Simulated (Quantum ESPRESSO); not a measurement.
# MgO (Periclase): heat capacity C_V against temperature, fitted and tested on a withheld row

The database entry behind the starting cell differs from later determinations by our own check (about 0.1 % long), so it need not match the best structure at ambient conditions.

System: MgO (Periclase), 1 Mg and 1 O in the cell, space group Fm-3m. Cell as run: a = 2.942, b = 2.942, c = 2.942 Å, angles 60.0, 60.0, 60.0°, 2 atoms. From the study “MgO (Periclase): phonons by linear response”.

Method: DFT LDA, scalar-relativistic, plane waves, PseudoDojo norm-conserving pseudopotentials (Quantum ESPRESSO 7.5). Settings shared by all rows: cutoff 92 Ry, 12×12×12 k-mesh, fixed occupations, 4×4×4 q-mesh, acoustic sum rule “simple”, DOS mesh 19×19×19. These are harmonic frequencies at zero temperature: anharmonic shifts and linewidths and thermal expansion are left out.

Harmonic thermodynamic functions per atom, summed over the density of states scaled to three modes an atom; melting is ignored.

Results; the value marked ? is withheld:

```csv
temperature (K),heat capacity C_V (J/mol-atom/K)
0,0.00
50,0.40
100,3.81
200,13.13
300,18.27
400,20.81
500,22.17
600,?
700,23.46
800,23.80
900,24.03
1000,24.20
```

Fit the rows given and predict the heat capacity C_V at temperature = 600 K.

**Law.** At high temperature the harmonic heat capacity approaches 3R as C_V = 3R (1 − Θ²/20T²), a straight line in 1/T², with Θ the second-moment Debye temperature. Only rows above 0.85 × 3R are used. In symbols, C_V = c0 + c1 (10⁴/T²), with heat capacity C_V in J/mol-atom/K.

**Fit.** Least squares on 5 rows: the means are 0.0196758 for 10⁴/T² and 23.532 for the value; the sums about the means are Sxx = 5.7737e-4 and Sxy = -0.0389336. So c1 = Sxy/Sxx = -67.4332 and c0 = 23.532 − c1 × 0.0196758 = 24.8588.

```csv
temperature (K),10⁴/T²,computed,fit,computed − fit
500,0.04,22.17,22.161,0.009
700,0.020408,23.46,23.483,-0.023
800,0.015625,23.80,23.805,-0.005
900,0.012346,24.03,24.026,0.004
1000,0.01,24.20,24.184,0.016
```

The intercept, 24.86, stands against 3R = 24.94 J/(mol K). From the slope, Θ = √(−20 × 10⁴ c1 / c0) = 737 K. The 1/T⁴ term that the line leaves out flattens the slope, so this Θ is somewhat low.

**Prediction.** At temperature = 600 K, 10⁴/T² = 0.027778, so the law predicts 22.986 J/mol-atom/K. The computed value is 22.96 J/mol-atom/K, 0.026 below the prediction (0.1 % of it). The row lies between fitted rows, so this is an interpolation. The miss is 1.9 times the rms residual of the fit, 0.013.

Measured cost of this study's runs, whether or not they are used above (LDA, MgO, 2 atoms, k-mesh 12×12×12, cutoff 92 Ry), on shared hosts:

| program | run | q-mesh | hardware | wall time |
| --- | --- | --- | --- | --- |
| Quantum ESPRESSO's pw.x | SCF | – | 4 MPI ranks of Arm Neoverse V1 | 8 s |
| Quantum ESPRESSO's ph.x | phonons by linear response | 4×4×4 | 4 MPI ranks of Arm Neoverse V1 | 62 min |
| Quantum ESPRESSO's matdyn.x | phonon density of states | 4×4×4 | 1 thread of Arm Neoverse V1 | 12 s |

Each time is that of one step. Some steps read the files of earlier runs, which need not all be listed here.

[Host names and launcher messages were left out of these logs when they were recorded.]

[Logs are printed without paths, hosts, clocks, repeated set-up lines and the standing remarks that a program may print on its own settings, such as how far it seeks lower states.]

[Hosts, paths, dates, database ids (printed as entryN), source tags and the programs' standing remarks are cut or masked in the printed files.]
